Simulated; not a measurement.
# Charge state 0 of V_Cl in AlClO (Pmmn)

Wanted: the geometry of V_Cl at charge 0 in AlClO (Pmmn), and the states that it brings. We take a cell of 48 host atoms with 1 Cl taken out.

Main program and level: unnamed code; plane-wave PAW DFT, LDA; relaxation and single points of a defect supercell.

### Step 1. Starting point

The cell holds 47 atoms: 16 Al, 15 Cl and 16 O. Its edges and angles: a = 9.511 Å, b = 9.511 Å, c = 7.648 Å, α = 90.0°, β = 90.0°, γ = 81.7°. It derives from AlClO (space group Pmmn). Nearest the centre at fractional (0.500, 0.500, 0.675): Al14 at 2.28 Å, Al25 at 2.28 Å, O46 at 2.87 Å, Cl18 at 3.11 Å, Cl30 at 3.11 Å, O22 at 3.17 Å, O45 at 3.17 Å, O33 at 3.17 Å.

As a file:

```xyz
47
Lattice="6.2236 7.1927 0.0000 -6.2236 7.1927 0.0000 0.0000 0.0000 7.6475" Properties=species:S:1:pos:R:3 pbc="T T T"
Al   -1.5559    3.5963    6.8302
Al    1.5559    3.5963    6.8302
Al    0.0000    1.7982    0.8173
Al    0.0000    5.3945    0.8173
Cl    0.0000    0.0000    5.1658
Cl    0.0000    3.5963    5.1658
Cl   -1.5559    1.7982    2.4817
Cl    1.5559    1.7982    2.4817
O    -1.5559    1.7982    7.2636
O     1.5559    1.7982    7.2636
O     0.0000    0.0000    0.3839
O     0.0000    3.5963    0.3839
Al   -4.6677    7.1927    6.8302
Al   -1.5559    7.1927    6.8302
Al   -3.1118    5.3945    0.8173
Al   -3.1118    8.9908    0.8173
Cl   -3.1118    3.5963    5.1658
Cl   -3.1118    7.1927    5.1658
Cl   -4.6677    5.3945    2.4817
Cl   -1.5559    5.3945    2.4817
O    -4.6677    5.3945    7.2636
O    -1.5559    5.3945    7.2636
O    -3.1118    3.5963    0.3839
O    -3.1118    7.1927    0.3839
Al    1.5559    7.1927    6.8302
Al    4.6677    7.1927    6.8302
Al    3.1118    5.3945    0.8173
Al    3.1118    8.9908    0.8173
Cl    3.1118    3.5963    5.1658
Cl    3.1118    7.1927    5.1658
Cl    1.5559    5.3945    2.4817
Cl    4.6677    5.3945    2.4817
O     1.5559    5.3945    7.2636
O     4.6677    5.3945    7.2636
O     3.1118    3.5963    0.3839
O     3.1118    7.1927    0.3839
Al   -1.5559   10.7890    6.8302
Al    1.5559   10.7890    6.8302
Al    0.0000    8.9908    0.8173
Al    0.0000   12.5872    0.8173
Cl    0.0000   10.7890    5.1658
Cl   -1.5559    8.9908    2.4817
Cl    1.5559    8.9908    2.4817
O    -1.5559    8.9908    7.2636
O     1.5559    8.9908    7.2636
O     0.0000    7.1927    0.3839
O     0.0000   10.7890    0.3839
```

Screening for the image-charge correction: ε∞ = (3.43, 2.94, 3.12), ε0 = (9.45, 5.08, 4.65), computed on the host (DFPT, PBEsol, on the LDA cell), and a cell off the functional's own equilibrium shifts the ionic part.

The cell's shortest repeat is 7.6 Å.

The total moment is held at 1 μB.

### Step 2. Relaxing the atoms, LDA

Each atom starts 0.08 Å or so off its site in a random direction: a symmetric start keeps its symmetry, and would miss off-centre moves and Jahn–Teller distortions. Forces are taken at the zone centre alone. The electron count is odd, so at least one spin is unpaired; this run locks the moment at 1 μB.

q0_M1.relax_smeared/input.yaml

```yaml
crystal:
  lattice:
    - [3.11178841, 3.59633471, 0.0]
    - [-3.11178841, 3.59633471, 0.0]
    - [0.0, 0.0, 7.64751204]
  atoms:
    - { symbol: Al, position: [0.25, 0.75, 0.89312455] }
    - { symbol: Al, position: [0.75, 0.25, 0.89312455] }
    - { symbol: Al, position: [0.25, 0.25, 0.10687545] }
    - { symbol: Al, position: [0.75, 0.75, 0.10687545] }
    - { symbol: Cl, position: [0.0, 0.0, 0.67548532] }
    - { symbol: Cl, position: [0.5, 0.5, 0.67548532] }
    - { symbol: Cl, position: [0.0, 0.5, 0.32451468] }
    - { symbol: Cl, position: [0.5, 0.0, 0.32451468] }
    - { symbol: O, position: [0.0, 0.5, 0.9498004] }
    - { symbol: O, position: [0.5, 0.0, 0.9498004] }
    - { symbol: O, position: [0.0, 0.0, 0.0501996] }
    - { symbol: O, position: [0.5, 0.5, 0.0501996] }
  supercell: [2, 2, 1]
  defects: [{ vacancy: 40 }]
basis:
  ecutwfc: 420
  xc_grid: 2
hamiltonian:
  xc: lda
kpoints:
  mp_grid: { grid: [1, 1, 1] }
magnetization:
  spin_polarized: true
  initial_magnetization: 1
  spin_locking: { lock_magnetization: hard }
scf:
  occupations: { method: fermi_dirac, width: 0.01 }
  max_iter: 60
output:
  forces: true
  charged_corrections: { epsilon: [3.43, 2.94, 3.12], static_epsilon: [9.45, 5.08, 4.65] }
relax:
  f_tol: 0.01
  max_steps: 80
  random_displacement: { amplitude: 0.08, seed: 7 }
checkpoint:
  write: "../q0_M1.relax_smeared.run"
  compress: false
  write_wavefunctions: true
  write_every: 100000
```

On the command line:

```console
$ dft run input.yaml --threads 4 --pin off --max-ram 7536MiB --backend cpu --events-out ev --progress --plain --runs-dir out
```

Numbers of over 12 decimals in the logs are rounded to 6 here.

The log of the run:

```text
[... repeated set-up lines and file paths are left out, and long positions are rounded to six places ...]
Engine: dft, x86_64-unknown-linux-gnu
Pseudopotentials: kind: paw
Pseudopotential: Al, paw, valence charge 3, recommended cutoff 420 eV (normal), Al.paw
Pseudopotential: Cl, paw, valence charge 7, recommended cutoff 420 eV (normal), Cl.paw
Pseudopotential: O, paw, valence charge 6, recommended cutoff 420 eV (normal), O.paw
Functional definition: SPW92
  exchange = slater_x
  correlation = pw_c
Crystal: 47 atoms, lattice volume = 684.668 Å³
Basis set: ecut = 420 eV, 13393 PW (Γ), exchange–correlation on 128×128×108 points (8 copies of the dense FFT grid, shifted against one another)
Bands: 172, of which v1, the nominal top of the filled ones, is band 125 counted from 1 (124 counted from 0)
Symmetry: 1 space group operations
k-points: 1
Non-local potential: Al, projectors of the file, l = 0: 2, l = 1: 2, l = 2: 1
Non-local potential: Cl, projectors of the file, l = 0: 2, l = 1: 2, l = 2: 2
Non-local potential: O, projectors of the file, l = 0: 2, l = 1: 2, l = 2: 1
PAW form: soft (Blöchl's): semilocal exchange-correlation on the pseudo side does not see the compensation charge
PAW frozen core: Al, regenerated for the run's functional, and the local potential with it (the file was generated under x = pbe(κ = 0.804, μ = 0.219515), c = pbe(β = 0.066725))
PAW frozen core: Cl, regenerated for the run's functional, and the local potential with it (the file was generated under x = pbe(κ = 0.804, μ = 0.219515), c = pbe(β = 0.066725))
PAW frozen core: O, regenerated for the run's functional, and the local potential with it (the file was generated under x = pbe(κ = 0.804, μ = 0.219515), c = pbe(β = 0.066725))
PAW one-centre angular grid: Al, 110 points (default); XC on 64 Gauss nodes
PAW one-centre angular grid: Cl, 110 points (default); XC on 64 Gauss nodes
PAW one-centre angular grid: O, 110 points (default); XC on 64 Gauss nodes
Initial density: superposition of atomic densities (chi_scale 0.1, normalization cell, long waves kept (reshape's long-wave potential 0.16 eV rms))
Starting moments: Σ|m| = 1 μB on 47 of 47 sites
Initial wavefunctions: pseudopotential atomic-orbital guess
Functional: x = slater, c = lda
SCF iter   1: F=—  HF=-32839.878724 eV  |F-HF|=—  |Δ(HF+E_count)|=         —  Δρ=4.12e-2 (↑4.02e-2 ↓4.12e-2)  dr2=5.81e1  dr2_m=7.72e-2  M=1.000 μB ∫|m|=1.006 μB  β_m=0.30  ethr=3.10e-3  ⟨swp⟩=8.0  Hψ=1808  notcnv=0  defer=36
preconditioner: auto → Resta (q_TF=auto, 2.305 Å⁻¹)  ε∞=3.4  [insulator: Δε(μ)=1.869 eV  Ē_g=13.482 eV  σ=0.010 eV  W_gap=1.00  n_scr=148 (ndim 8)  ℏωp=20.9 eV  f_vac=0.024  D(μ)=0.00/eV (n_scr^D=0)  ε∞_Penn≈3.4]
spin=Collinear: Resta preconditioning applied to the charge; magnetization (m = ρ↑ − ρ↓) channel mixes plain (no charge-response kernel on spin).
SCF iter   2: F=—  HF=-32826.764991 eV  |F-HF|=—  |Δ(HF+E_count)|=    1.31e1  Δρ=1.89e-2 (↑1.82e-2 ↓1.89e-2)  dr2=1.36e1  dr2_m=4.22e-2  M=1.000 μB ∫|m|=1.009 μB  β_m=0.42  ethr=3.10e-3  ⟨swp⟩=3.0  Hψ=658  notcnv=0  defer=86
SCF iter   3: F=—  HF=-32822.928171 eV  |F-HF|=—  |Δ(HF+E_count)|=    3.84e0  Δρ=8.53e-3 (↑8.49e-3 ↓8.53e-3)  dr2=1.37e0  dr2_m=8.20e-3  M=1.000 μB ∫|m|=1.017 μB  β_m=0.62  ethr=3.10e-3  ⟨swp⟩=3.0  Hψ=604  notcnv=0  defer=84
SCF iter   4: F=—  HF=-32822.453075 eV  |F-HF|=—  |Δ(HF+E_count)|=   4.75e-1  Δρ=1.35e-3 (↑1.35e-3 ↓1.30e-3)  dr2=3.72e-2  dr2_m=1.12e-4  M=1.000 μB ∫|m|=1.024 μB  β_m=0.71  ethr=5.51e-4  ⟨swp⟩=4.0  Hψ=629  notcnv=0  defer=84
SCF iter   5: F=—  HF=-32822.448419 eV  |F-HF|=—  |Δ(HF+E_count)|=   4.66e-3  Δρ=4.45e-4 (↑4.34e-4 ↓4.45e-4)  dr2=3.76e-3  dr2_m=1.58e-5  M=1.000 μB ∫|m|=1.025 μB  β_m=0.72  ethr=1.49e-5  ⟨swp⟩=3.5  Hψ=533  notcnv=0  defer=84
SCF iter   6: F=—  HF=-32822.448999 eV  |F-HF|=—  |Δ(HF+E_count)|=   5.80e-4  Δρ=2.19e-4 (↑2.18e-4 ↓2.19e-4)  dr2=9.54e-4  dr2_m=3.93e-6  M=1.000 μB ∫|m|=1.025 μB  β_m=0.69  ethr=1.51e-6  ⟨swp⟩=2.5  Hψ=522  notcnv=0  defer=84
SCF iter   7: F=—  HF=-32822.449246 eV  |F-HF|=—  |Δ(HF+E_count)|=   2.47e-4  Δρ=4.25e-5 (↑4.25e-5 ↓4.25e-5)  dr2=6.83e-5  dr2_m=2.96e-7  M=1.000 μB ∫|m|=1.024 μB  β_m=0.75  ethr=3.83e-7  ⟨swp⟩=2.0  Hψ=574  notcnv=0  defer=84
SCF iter   8: F=—  HF=-32822.449268 eV  |F-HF|=—  |Δ(HF+E_count)|=   2.23e-5  Δρ=1.71e-5 (↑1.70e-5 ↓1.71e-5)  dr2=9.57e-6  dr2_m=1.12e-8  M=1.000 μB ∫|m|=1.024 μB  β_m=0.77  ethr=2.74e-8  ⟨swp⟩=2.5  Hψ=436  notcnv=0  defer=84
SCF iter   9: F=-32822.449269 eV  HF=-32822.449271 eV  |F-HF|=1.31e-6  |Δ(HF+E_count)|=   2.27e-6  Δρ=1.01e-5 (↑1.01e-5 ↓1.00e-5)  dr2=2.42e-6  dr2_m=1.54e-9  M=1.000 μB ∫|m|=1.024 μB  ethr=1.00e-9  ⟨swp⟩=4.0  Hψ=1024  notcnv=0
SCF 1 converged in 9 iterations: F = -32822.449269 eV  dr2 = 2.42e-6
  greatest PAW one-centre occupation: 0.903 electrons in one spin orbital (limit 2), on the Cl atom at site 29 (counted from 0), in its partial waves of l = 0
relax step   1: F+E_penalty+E_count = -32822.44926921 eV  Δ(F+E_penalty+E_count) = +0.000e0 eV  max|allowed force component| = 2.482e0 eV/Å  Δτ_max = 0.0000 Å  (9 SCF iters, dr2 threshold 2.50e-6 eV, accepted)
[... the SCF cycles and remarks between the steps are left out from here to the last step ...]
relax step   2: F+E_penalty+E_count = -32823.77495819 eV  Δ(F+E_penalty+E_count) = -1.326e0 eV  max|allowed force component| = 1.557e0 eV/Å  Δτ_max = 0.1269 Å  (6 SCF iters, dr2 threshold 1.00e-4 eV, accepted)
relax step   3: F+E_penalty+E_count = -32824.47761246 eV  Δ(F+E_penalty+E_count) = -7.027e-1 eV  max|allowed force component| = 1.970e-1 eV/Å  Δτ_max = 0.0863 Å  (6 SCF iters, dr2 threshold 1.00e-4 eV, accepted)
relax step   4: F+E_penalty+E_count = -32824.50494067 eV  Δ(F+E_penalty+E_count) = -2.733e-2 eV  max|allowed force component| = 4.390e-2 eV/Å  Δτ_max = 0.0379 Å  (6 SCF iters, dr2 threshold 2.42e-6 eV, accepted)
relax step   5: F+E_penalty+E_count = -32824.50577495 eV  Δ(F+E_penalty+E_count) = -8.343e-4 eV  max|allowed force component| = 7.366e-3 eV/Å  Δτ_max = 0.0054 Å  (6 SCF iters, dr2 threshold 1.20e-7 eV, accepted)
iter 1 solved again at ethr=1.02e-11 eV; its pass at ethr=3.10e-3 eV (dr2=2.54e-8 eV) is discarded
SCF iter   1: F=—  HF=-32824.505775 eV  |F-HF|=—  |Δ(HF+E_count)|=         —  Δρ=9.74e-7 (↑9.71e-7 ↓9.74e-7)  dr2=2.56e-8  dr2_m=1.30e-10  M=1.000 μB ∫|m|=1.023 μB  β_m=0.30  ethr=1.02e-11  ⟨swp⟩=1.0  Hψ=956  notcnv=0  defer=85
SCF iter   2: F=-32824.505775 eV  HF=-32824.505775 eV  |F-HF|=1.88e-9  |Δ(HF+E_count)|=   2.48e-9  Δρ=5.49e-7 (↑5.48e-7 ↓5.49e-7)  dr2=1.09e-8  dr2_m=7.27e-11  M=1.000 μB ∫|m|=1.023 μB  ethr=1.02e-11  ⟨swp⟩=2.0  Hψ=600  notcnv=0
SCF 6 converged in 2 iterations: F = -32824.505775 eV  dr2 = 1.09e-8
relax step   6: F+E_penalty+E_count = -32824.50577495 eV  Δ(F+E_penalty+E_count) = -6.476e-9 eV  max|allowed force component| = 7.368e-3 eV/Å  Δτ_max = 0.0000 Å  (2 SCF iters, accepted)
NSCF: frozen V_eff on 1 k-points
the band table was solved once a step of the walk had ended and its energy, with any forces and stress, was formed, with the checks that follow a solve (1895 applications of the Hamiltonian). They found nothing against the state; [...]
SCF converged after 2 iterations
Magnetization: 1.0000 μB (125.0000 up, 124.0000 down)
Absolute magnetization: 1.0265 μB (∫|ρ↑−ρ↓|, with the PAW one-centre terms)
Spin contamination: 0.0011 ħ² per cell (⟨S²⟩ above its minimum at these occupations)
Per-site moments (μB) at R_I (Å): [(0.000297722, 0.763155), (0.000297632, 0.763188), (0.000112456, 0.758231), [... 44 left out ...]
Free energy (F): -32824.505775 eV
Harris-Foulkes:  -32824.505775 eV  (|F-HF|=1.88e-9)
Internal energy: -32824.505775 eV  (E = F + TS)
E sigma→0 (E₀):  -32824.505775 eV
Fermi energy:    7.440132 (↑ 8.385376, ↓ 5.844956) eV
--- Per-component energies (eV) ---
  E_band       = -530.893370
  E_kinetic    = 5704.036801
  E_local      = -13648.905738  (includes V_loc(G=0)·N_el)
  E_nonlocal   = 1408.252835
  E_hartree    = 5237.250928
  E_xc         = -3415.785231
  E_vxc        = -3832.322940  (∫ρ·V_xc dr)
  E_paw        = -18834.888090  (= ΣΔE_a)
  E_vpaw       = -636.497777  (= ΣTr[D̂ρ^β])
  E_aug_tail   = 0.042299  (compensation charges beyond the density's cutoff)
  E_ewald      = -9279.809163
  E_core_change = 5.299584  (= ΣΔE_core)
  E_smearing   = -0.000000  (= −TS)
  E_closure    = 0.000000  (closes the sum)
  Σ components = -32824.505775   (vs F -32824.505775, Δ=0.00e0)
--- Forces (eV/Å), atoms counted from 1 ---
  atom   1  Al     0.00061871    -0.00201347    -0.00199646
  atom   2  Al     0.00270148     0.00033381    -0.00136455
  [... 11 atoms left out ...]
  atom  14  Al     0.00468527     0.00044956    -0.00736698
  [... 3 atoms left out ...]
  atom  18  Cl    -0.00098782    -0.00126119     0.00246180
  [... 1 atom left out ...]
  atom  20  Cl    -0.00036321    -0.00020795     0.00076764
  [... 1 atom left out ...]
  atom  22  O     -0.00182039    -0.00227490     0.00464534
  [... 2 atoms left out ...]
  atom  25  Al     0.00062999    -0.00194868    -0.00347374
  [... 4 atoms left out ...]
  atom  30  Cl    -0.00040126    -0.00056772     0.00232457
  [... 2 atoms left out ...]
  atom  33  O     -0.00167974    -0.00050750     0.00238558
  [... 10 atoms left out ...]
  atom  44  O     -0.00020346    -0.00002865     0.00333461
  atom  45  O      0.00085587     0.00028868     0.00156539
  atom  46  O      0.00086547    -0.00038967     0.00300943
  [... 1 atom left out ...]
  max |Σ_I F_I| component: 3.21e-5 eV/Å
--- Band table (eV) ---
  k-point 0 ↑: bands = ["-15.3324", "-14.5532", "-14.5473", "-14.5415", [... 164 left out ...] "13.8055", "13.9299", "13.9518", "14.0512"]
  k-point 0 ↓: bands = ["-15.3194", "-14.5478", "-14.5357", "-14.5171", [... 164 left out ...] "13.8196", "13.9786", "14.0272", "14.1313"]
--- Relaxed structure (6 steps of the walk, 6 accepted, 0 SCFs on fresh bases) ---
  F+E_penalty+E_count = -32824.50577495 eV   max|allowed force component| = 7.368e-3 eV/Å
  atoms:
    - { symbol: Al, position: [0.124448, 0.373477, 0.892189] }
    - { symbol: Al, position: [0.374324, 0.123609, 0.892191] }
    [... 11 atoms left out ...]
    - { symbol: Al, position: [0.379319, 0.618994, 0.896079] }
    [... 3 atoms left out ...]
    - { symbol: Cl, position: [0.258252, 0.740143, 0.672714] }
    [... 1 atom left out ...]
    - { symbol: Cl, position: [0.246824, 0.497180, 0.326156] }
    [... 1 atom left out ...]
    - { symbol: O, position: [0.250725, 0.496563, 0.951454] }
    [... 2 atoms left out ...]
    - { symbol: Al, position: [0.619780, 0.378542, 0.895929] }
    [... 4 atoms left out ...]
    - { symbol: Cl, position: [0.741033, 0.257328, 0.672662] }
    [... 2 atoms left out ...]
    - { symbol: O, position: [0.497423, 0.249882, 0.951467] }
    [... 10 atoms left out ...]
    - { symbol: O, position: [0.501740, 0.747595, 0.951502] }
    - { symbol: O, position: [0.748419, 0.500891, 0.951510] }
    - { symbol: O, position: [0.499548, 0.498754, 0.059540] }
    [... 1 atom left out ...]
```

Wall time 21 s (4 threads of Intel Xeon Platinum 8259CL at 2.50GHz (Skylake/Cascade Lake), shared host); peak memory 1.1 GiB; 76 s of CPU time.

The steps of the relaxation:

| step | energy less that of the first step (eV) | largest force component (eV/Å) |
| --- | --- | --- |
| 1 | 0.0000 | 2.4820 |
| 2 | -1.3257 | 1.5568 |
| 3 | -2.0283 | 0.1970 |
| 4 | -2.0557 | 0.0439 |
| 5 | -2.0565 | 0.0074 |
| 6 | -2.0565 | 0.0074 |

The atoms that moved most (Å, from the sites as typed, ahead of the random displacement, the mean shift of all atoms taken out):

| atom | dx | dy | dz | length |
| --- | --- | --- | --- | --- |
| Cl18 | 0.107 | 0.001 | -0.015 | 0.108 |
| Cl30 | -0.107 | 0.000 | -0.016 | 0.108 |
| O46 | 0.000 | 0.000 | 0.077 | 0.077 |
| Al25 | -0.060 | 0.000 | 0.027 | 0.066 |
| Al14 | 0.059 | 0.000 | 0.029 | 0.065 |
| Al39 | 0.000 | 0.025 | 0.029 | 0.039 |
| Al4 | 0.000 | -0.025 | 0.029 | 0.038 |
| Cl20 | -0.008 | -0.031 | 0.019 | 0.037 |

The largest force component ends at 0.0074 eV/Å, within the tolerance of 0.01 eV/Å. The energy fell by 2.06 eV, counted from the randomly displaced start.

The atoms nearest to the centre after the run:

| atom | distance (Å) |
| --- | --- |
| Al14 | 2.252 |
| Al25 | 2.257 |
| O46 | 2.937 |
| Cl18 | 2.999 |
| Cl30 | 3.010 |
| O44 | 3.164 |
| O45 | 3.169 |
| O22 | 3.178 |
| O33 | 3.183 |

(Part 1 of 2 ends here.)

[Logs are printed without paths, hosts, clocks, repeated set-up lines and the standing remarks that a program may print on its own settings, such as how far it seeks lower states.]

[Hosts, paths, dates, database ids (printed as entryN), source tags and the programs' standing remarks are cut or masked in the printed files.]

[A defect's name tells the site on which it was built; relaxed atoms can leave that site.]

[For some hosts the program warned that the k-mesh of the response run may be too coarse for force constants and the static dielectric constant; such warnings are not shown here.]
